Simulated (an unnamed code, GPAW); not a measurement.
**TiSeO (model structure): what the settings do to the optical spectrum**

Aim: to see which settings the spectrum of TiSeO (model structure) depends on. The structure is a model built here, which may or may not match a known phase. The cell is first relaxed with the unnamed code.

Main program and level: GPAW 26.7.0; DFT, RPBE, plane-wave PAW (GPAW data sets), scalar-relativistic, RPA, optical limit.

## Step 1: Starting point

The cell holds 3 atoms: 1 Se, 1 Ti and 1 O. Its edges and angles: a = 3.170 Å, b = 3.170 Å, c = 29.108 Å, α = 90.0°, β = 90.0°, γ = 120.0°. All S replaced by O in a single layer of TiSeS. Vacuum lies along c. The height across the vacuum is the one that the program set for its solve, not the one typed.

## Step 2: Relaxation

Spectra hang on bond lengths, so the cell is first brought to its minimum.

This step: DFT, RPBE, plane-wave PAW, default files, scalar-relativistic, relaxation (unnamed code).

input.yaml

```yaml
crystal:
  lattice:
    - [3.1702466686, -2.9e-09, 0.0]
    - [-1.5851233318, 2.7455141527, 0.0]
    - [0.0, 0.0, 18.92030911]
  atoms:
    - { symbol: Se, position: [0.6666666667, 0.3333333333, 0.57013807] }
    - { symbol: Ti, position: [0.0, 0.0, 0.49375367] }
    - { symbol: O, position: [0.3333333333, 0.6666666667, 0.42986193] }
  periodic: [true, true, false]
kpoints:
  mp_grid: { grid: [8, 8, 1] }
scf:
  occupations: { method: fermi_dirac, width: 0.05 }
hamiltonian:
  xc: rpbe
output:
  forces: true
  stress: true
  write_density: true
  write_potential: true
  elf: true
  volumetric_format: npy
relax:
  f_tol: 0.02
  max_steps: 50
  cell: {}
```

Command:

```sh
dft run input.yaml --threads 1 --pin off --max-ram 4096MiB --backend cpu --events-out ev --progress --plain --runs-dir out
```

Numbers of over 12 decimals in the logs are rounded to 6 here.

Output:

```text
[...]
F+E_penalty+E_count = -8551.79269921 eV   max|allowed force component| = 8.399e-5 eV/Å   (the final SCF, on the basis selected at the relaxed cell)
  cell:  # Å, volume = 267.4701 Å³
    - [3.257355, -2.9728764311527343e-9, 0]
    - [-1.628677, 2.820952, 0]
    - [0, 0, 29.108136]
  atoms:
    - { symbol: Se, position: [0.666667, 0.333333, 0.372640] }
    - { symbol: Ti, position: [0, 0, 0.311871] }
    - { symbol: O, position: [0.333333, 0.666667, 0.286429] }
[key lines of the parts left out:]
SCF converged after 7 iterations
Free energy (F): -8551.792699 eV
Fermi energy:    -4.249027 eV
P = ½ c Tr σ = 0.0042 N/m
```

Wall time 50 s (1 thread of Arm Neoverse V1, shared host); peak memory 0.46 GiB.

With the open boundary the program solves in a cell lengthened to 29.1 Å along the normal; volumes below are of that cell.

Step by step:

```csv
step,energy less that of the first step (eV),largest force component (eV/Å),volume (Å³)
1,0.0000,8.2156,253.36
2,-1.5492,1.9435,261.90
3,-1.6460,0.2643,263.35
4,-1.6501,0.1170,264.12
5,-1.6528,0.0112,267.25
6*,-1.6580,0.0109,267.25
7,-1.6579,0.0001,267.47
8*,-1.6580,0.0001,267.47
```

Relaxation steps marked * repeat the geometry before them on a plane-wave basis chosen anew for their cell, so energy and pressure can jump there.

Forces are held to the 6 operations that the run works with; a distortion that breaks them can't arise in this run.

```csv
cell as run,before,after,change
a (Å),3.170,3.257,+2.7 %
b (Å),3.170,3.257,+2.7 %
```

The atoms that moved most (Å, along periodic axes as changes of fractional coordinates times the final cell, across vacuum about the mean position):

```csv
atom,dx,dy,dz,length
Ti2,0.000,0.000,-0.264,0.264
O3,0.000,0.000,0.204,0.204
Se1,0.000,0.000,0.060,0.060
```

Final coordinates:

```
Se Ti O
1.0
     3.25735    0.00000    0.00000
    -1.62868    2.82095    0.00000
     0.00000    0.00000   29.10814
Se Ti O
1 1 1
Direct
  0.66667 0.33333 0.37264
  0.00000 0.00000 0.31187
  0.33333 0.66667 0.28643
```

The relaxation ends with a largest force component of 8.4e-5 eV/Å.

## Step 3: Ground state

The self-consistent density comes first; it also tells whether there is a gap, which decides the occupations and the need for a Drude term.

This step: DFT, RPBE, plane-wave PAW (GPAW data sets), scalar-relativistic, ground state (GPAW 26.7.0).

The cell differs from the one that the last finished run ended in (c 29.108 → 18.920 Å).

gs.py

```python
from ase import Atoms
from ase.dft.bandgap import bandgap
from gpaw import GPAW, PW, FermiDirac

atoms = Atoms(['Se', 'Ti', 'O'],
              cell=[[3.257354977358, -0.000000003001, 0.000000000000],
                    [-1.628677486080, 2.820952161037, 0.000000000000],
                    [0.000000000000, 0.000000000000, 18.920309110000]],
              scaled_positions=[[0.666666666667, 0.333333333333, 0.566315804900],
                                [0.000000000000, 1.000000000000, 0.472825428700],
                                [0.333333333333, 0.666666666667, 0.433684195100]],
              pbc=[True, True, False])
atoms.calc = GPAW(mode=PW(500), xc='RPBE', kpts={'size': (8, 8, 1), 'gamma': True},
                  occupations=FermiDirac(0.05), maxiter=150, txt='gs.txt')
print('energy (eV)', atoms.get_potential_energy())
print('Fermi level (eV)', atoms.calc.get_fermi_level())
print('valence electrons', atoms.calc.get_number_of_electrons())
print('gap (eV)', bandgap(atoms.calc, output=None)[0])
print('direct gap (eV)', bandgap(atoms.calc, direct=True, output=None)[0])
atoms.calc.write('gs.gpw')
```

Command:

```sh
OMP_NUM_THREADS=1 python gs.py
```

Output:

```text
__  _  _
 | _ |_)|_||  |
 |__||  | ||/\| - 26.7.0

Versions:
  Python: 3.12.14
  ASE:    3.29.0
  Numpy:  2.5.5
  Scipy:  1.18.1
  Libxc:  7.0.0

Input parameters:
  mode=PW(ecut=500.0),
  kpts=MonkhorstPack(size=(8, 8, 1), gamma=True),
  maxiter=150,
  occupations=Occupations(name='fermi-dirac', width=0.05, fixmagmom=False),
  xc=XC(name='RPBE')

Diagonalizing LCAO Hamiltonian
Converting LCAO to pw mode

[...]
|         17 |         2.515 |     0.000 |
|         18 |         2.939 |     0.000 |

Gap: 0.188 eV
Transition (v -> c):
  (s=0, k=0, n=11, [0.00, 0.00, 0.00]) -> (s=0, k=7, n=12, [0.50, 0.25, 0.00])
Direct/indirect transitions are different
Direct gap: 0.508 eV
Transition at: (s=0, k=0, n=11, [0.00, 0.00, 0.00])
vacuum-level: 3.279  # V

--- standard output ---
energy (eV) -19.741248
Fermi level (eV) -0.984379
valence electrons 24.0
gap (eV) 0.188297
direct gap (eV) 0.507803
[key lines of the parts left out:]
Converged in 15 steps
Free energy:     -19.744494
dipole moment: (-13.449195, 7.764911, -0.047986)  # |e|*Ang
```

This run has no spin polarisation, although Ti can carry a moment.

This step gave:

* energy: -19.74 eV
* Fermi energy: -0.9844 eV
* gap on the k-mesh: 0.1883 eV
* direct gap on the mesh: 0.5078 eV
* electrons: 24

There is a gap, 0.19 eV on this mesh (points off the mesh can give less), so no carriers' term is needed.

## Step 4: Bands for the response

The response needs many more empty bands than the density does.

This step: DFT, RPBE, plane-wave PAW (GPAW data sets), scalar-relativistic, bands at fixed density (GPAW 26.7.0).

nscf.py

```python
from ase.dft.bandgap import bandgap
from gpaw import GPAW, FermiDirac

calc = GPAW('gs.gpw').fixed_density(kpts={'size': (24, 24, 1), 'gamma': True}, nbands=51, convergence={'bands': 45},
                                    occupations=FermiDirac(0.001), txt='nscf.txt')
print('gap (eV)', bandgap(calc, output=None)[0])
print('direct gap (eV)', bandgap(calc, direct=True, output=None)[0])
print('top band over the Fermi level (eV)', min(calc.get_eigenvalues(kpt=k)[44] for k in range(len(calc.get_ibz_k_points()))) - calc.get_fermi_level())
calc.write('full.gpw', mode='all')
```

Command:

```sh
OMP_NUM_THREADS=1 python nscf.py
```

Output:

```text
Diagonalizing LCAO Hamiltonian
Converting LCAO to pw mode
convergence criteria:
- Maximum integral of absolute [eigenst]ate change: 4e-08 eV^2 / valence electron
maximum number of iterations: 150

SCF iterations
|iter     |      energy | eigst |  dens |
|iter:   1||             | +3.43 |       |
|iter:   2||             | +2.03 |       |
|iter:   3||             | +1.09 |       |
[...]
|iter:  13||             | -6.68 |       |
|iter:  14||             | -7.22 |       |
|iter:  15||             | -7.63c|       |
SCF steps: 15
  __  _  _
 | _ |_)|_||  |
 |__||  | ||/\| - 26.7.0

Versions:
  Python: 3.12.14
  ASE:    3.29.0
  Numpy:  2.5.5
  Scipy:  1.18.1
  Libxc:  7.0.0

Input parameters:
  mode=PW(ecut=500.0),
  convergence={'bands': 45},
  gpts=array([18, 18, 98]),
  kpts=MonkhorstPack(size=(24, 24, 1), gamma=True),
  maxiter=150,
  nbands=51,
  occupations=Occupations(name='fermi-dirac', width=0.001, fixmagmom=False),
  parallel={},
  xc=XC(name='RPBE')

--- standard output ---
gap (eV) 0.188297
direct gap (eV) 0.507803
top band over the Fermi level (eV) 17.803301
```

## Step 5: Dielectric function, RPA

Local fields let the induced charge screen the field inside the cell, which as a rule lowers ε, most along directions where the density is uneven.

This step: DFT, RPBE, plane-wave PAW (GPAW data sets), scalar-relativistic, RPA, optical limit (GPAW 26.7.0).

df.py

```python
from gpaw.response.df import DielectricFunction

df = DielectricFunction('full.gpw', frequencies={'type': 'nonlinear', 'domega0': 0.03, 'omega2': 8},
                        ecut=80,
                        eta=0.2,
                        nbands=45,
                        truncation='2D',
                        txt='df.txt')
for direction in ['x', 'z']:
    df.get_polarizability(xc='RPA', direction=direction, filename=f'df_{direction}.csv')
```

Command:

```sh
OMP_NUM_THREADS=1 python df.py
```

Output:

```text
Using integrator: PointIntegrator
NonLinearFrequencyDescriptor(from 0.000 to 81.130 eV, 521 points)
Nonperiodic BCs:  [False False  True]
Using integrator: PointIntegrator
NonLinearFrequencyDescriptor(from 0.000 to 81.130 eV, 521 points)
Nonperiodic BCs:  [False False  True]

Calculating chi0 body with:
    Ground state adapter containing:
    Number of spins: 1
    Number of kpoints: 576
    Number of irreducible kpoints: 61
    Number of completely occupied states: 12
    Number of partially occupied states: 12

    Linear response parametrization:
    q_c: [0.0, 0.0, 0.0]
[...]
Calculating chi0 optical extensions with:
    Ground state adapter containing:
    Number of spins: 1
    Number of kpoints: 576
    Number of irreducible kpoints: 61
    Number of completely occupied states: 12
    Number of partially occupied states: 12

    Linear response parametrization:
    Number of frequency points: 521
    Planewave cutoff: 80.0
    Number of bands: 45
    Number of planewaves: 309
    Broadening (eta): 0.2
Integrating chi0 head and wings.

Symmetries of q_c:
    Direct symmetries (Uq -> q): 6
    Indirect symmetries (TUq -> q): 6
In total 12 allowed symmetries.

61 groups of equivalent kpoints. 89.409722% reduction.

Integral kind: spectral function wings
```

Read-outs, printed or worked out from the files:

```
static polarisability along x : 13.18 Å
strongest absorbance peak     : 5.158 eV
peak absorbance               : 10.40 %
```

Values under the direct gap are tails of Lorentzian lines. Table of absorbance of the free sheet, E ∥ x by photon energy; read off at these points:

```csv
photon energy (eV),"absorbance of the free sheet, E ∥ x (%)"
0.00,0
0.50,2.34
1.00,5.32
1.50,5.25
2.00,5.66
2.50,6.38
2.70,6.75
3.00,5.55
3.50,4.51
4.00,4.76
4.50,7.09
5.00,10.3
5.17,10.4
5.50,10.1
6.00,8.21
6.50,7.39
7.00,4.17
7.50,5.22
8.00,7.39
8.50,7.92
8.70,8.59
9.00,8.17
9.50,8.12
10.00,7.90
10.50,6.12
11.00,5.94
11.50,6.18
12.00,5.47
12.50,5.20
13.00,5.01
13.50,4.79
14.00,4.87
14.50,4.55
15.00,4.39
15.50,4.70
16.00,4.52
16.50,4.65
17.00,4.30
17.50,4.01
```

## Step 6: Tetrahedron sum

Another way to do the sum over the zone.

df.py: that of step 5 with these lines changed.

```diff
@@ -7,4 +7,5 @@
                         truncation='2D',
+                        integrationmode='tetrahedron integration',
                         txt='df.txt')
-for direction in ['x', 'z']:
+for direction in ['x']:
     df.get_polarizability(xc='RPA', direction=direction, filename=f'df_{direction}.csv')
```

Command:

```sh
OMP_NUM_THREADS=1 python df.py
```

Output:

```text
Using integrator: TetrahedronIntegrator
NonLinearFrequencyDescriptor(from 0.000 to 81.130 eV, 521 points)
Nonperiodic BCs:  [False False  True]
Using integrator: TetrahedronIntegrator
NonLinearFrequencyDescriptor(from 0.000 to 81.130 eV, 521 points)
Nonperiodic BCs:  [False False  True]

Calculating chi0 body with:
    Ground state adapter containing:
    Number of spins: 1
    Number of kpoints: 576
    Number of irreducible kpoints: 61
    Number of completely occupied states: 12
    Number of partially occupied states: 12

    Linear response parametrization:
[...]
61 groups of equivalent kpoints. 89.409722% reduction.

Calculating chi0 optical extensions with:
    Ground state adapter containing:
    Number of spins: 1
    Number of kpoints: 576
    Number of irreducible kpoints: 61
    Number of completely occupied states: 12
    Number of partially occupied states: 12

    Linear response parametrization:
    Number of frequency points: 521
    Planewave cutoff: 80.0
    Number of bands: 45
    Number of planewaves: 309
    Broadening (eta): 0.2
Integrating chi0 head and wings.

Symmetries of q_c:
    Direct symmetries (Uq -> q): 6
    Indirect symmetries (TUq -> q): 6
In total 12 allowed symmetries.

61 groups of equivalent kpoints. 89.409722% reduction.
```

This step gave:

- static polarisability along x: 13.43 Å
- strongest absorbance peak: 5.130 eV
- peak absorbance: 10.20 %

The tetrahedron sum gives smoother curves; where it departs from the point sum, at least one of the two isn't converged on this mesh.

The runs together. Table of absorbance of the free sheet by photon energy; read off at these points:

```csv
photon energy (eV),base run (%),tetrahedron sum (%)
0.00,0,0
0.50,2.34,2.12
1.00,5.32,5.99
1.50,5.25,5.79
2.00,5.66,6.00
2.50,6.38,6.70
2.70,6.75,7.05
3.00,5.55,5.82
3.50,4.51,4.66
4.00,4.76,4.92
4.50,7.09,7.16
5.00,10.3,10.1
5.12,10.4,10.2
5.17,10.4,10.2
5.50,10.1,10.0
6.00,8.21,7.98
6.50,7.39,7.26
7.00,4.17,4.07
7.50,5.22,4.90
8.00,7.39,7.10
8.50,7.92,7.72
8.70,8.59,8.59
8.83,8.47,8.72
9.00,8.17,8.51
9.50,8.12,8.54
10.00,7.90,8.30
10.50,6.12,6.34
11.00,5.94,6.15
11.50,6.18,6.26
12.00,5.47,5.50
12.50,5.20,5.30
13.00,5.01,5.15
13.50,4.79,4.91
14.00,4.87,4.84
14.50,4.55,4.55
15.00,4.39,4.37
15.50,4.70,4.68
16.00,4.52,4.60
16.50,4.65,4.63
17.00,4.30,4.36
17.50,4.01,4.13
```

The static polarisability goes from 13.2 to 13.4 Å and the strongest peak goes from 5.16 to 5.13 eV.

## Step 7: Local-field cutoff, 15 eV

The size of the dielectric matrix is changed.

df.py

```python
from gpaw.response.df import DielectricFunction

df = DielectricFunction('full.gpw', frequencies={'type': 'nonlinear', 'domega0': 0.03, 'omega2': 8},
                        ecut=15,
                        eta=0.2,
                        nbands=45,
                        truncation='2D',
                        txt='df.txt')
for direction in ['z']:
    df.get_polarizability(xc='RPA', direction=direction, filename=f'df_{direction}.csv')
```

Command:

```sh
OMP_NUM_THREADS=1 python df.py
```

Output:

```text
Using integrator: PointIntegrator
NonLinearFrequencyDescriptor(from 0.000 to 81.130 eV, 521 points)
Nonperiodic BCs:  [False False  True]
Using integrator: PointIntegrator
NonLinearFrequencyDescriptor(from 0.000 to 81.130 eV, 521 points)
Nonperiodic BCs:  [False False  True]

Calculating chi0 body with:
    Ground state adapter containing:
    Number of spins: 1
    Number of kpoints: 576
    Number of irreducible kpoints: 61
    Number of completely occupied states: 12
    Number of partially occupied states: 12

    Linear response parametrization:
    q_c: [0.0, 0.0, 0.0]
[...]
Calculating chi0 optical extensions with:
    Ground state adapter containing:
    Number of spins: 1
    Number of kpoints: 576
    Number of irreducible kpoints: 61
    Number of completely occupied states: 12
    Number of partially occupied states: 12

    Linear response parametrization:
    Number of frequency points: 521
    Planewave cutoff: 15.0
    Number of bands: 45
    Number of planewaves: 11
    Broadening (eta): 0.2
Integrating chi0 head and wings.

Symmetries of q_c:
    Direct symmetries (Uq -> q): 6
    Indirect symmetries (TUq -> q): 6
In total 12 allowed symmetries.

61 groups of equivalent kpoints. 89.409722% reduction.

Integral kind: spectral function wings
```

The local-field cutoff is low, so local fields may not be converged.

The Im polarisability per area has structure finer than the step of the table below, so its rows give means over 1 eV, whole bins alone (the curve runs from 0 to 17.7 eV). Peaks (eV: height): base run 8.8: 0.170, 15.0: 0.226; local-field cutoff, 15 eV 8.6: 0.150, 15.1: 0.203.

The runs together. The Im polarisability per area by photon energy; means over each step:

```csv
photon energy (eV),base run (Å),"local-field cutoff, 15 eV (Å)"
1,9.9e-4,9.9e-4
2,0.00189,0.00201
3,0.00428,0.00400
4,0.00768,0.00731
5,0.0117,0.0117
6,0.0279,0.0266
7,0.0450,0.0464
8,0.0665,0.0799
9,0.150,0.129
10,0.120,0.126
11,0.169,0.163
12,0.195,0.180
13,0.199,0.179
14,0.202,0.180
15,0.210,0.189
16,0.197,0.172
17,0.238,0.216
```

## Step 8: Outcome

```yaml
static_polarisability_along_x: 13.2 Å
strongest_absorbance_peak: 5.16 eV
peak_absorbance: 10.4 %
```

In words: The static polarisability moves in “tetrahedron sum” (+2 %). In the base run the highest peak of the absorbance is 10.4 % of normally incident light, at 5.16 eV (E ∥ x, up to 18 eV). Excitons and phonon-assisted transitions are missing; RPBE gaps are as a rule too small, which pulls the onset down and the polarisability up. The sum runs over mesh points, so small or evenly spaced maxima can still be ripples of the mesh. The curves end at 18 eV, about where the summed bands run out. GPAW gives the polarisability directly, with the Coulomb interaction cut off across the sheet. The gap is small and seen on the mesh alone; bands may touch between the points, and no carriers' term was added. In this version of GPAW the matrix elements of the optical limit are incomplete, which can lower ε − 1 by up to a tenth where first-row anions or d states rule, and shift it by more in d metals.

[Machine, clock and banner lines and Python warnings are left out of the logs.]

[Logs are printed without paths, hosts, clocks, repeated set-up lines and the standing remarks that a program may print on its own settings, such as how far it seeks lower states.]

[Hosts, paths, dates, database ids (printed as entryN), source tags and the programs' standing remarks are cut or masked in the printed files.]
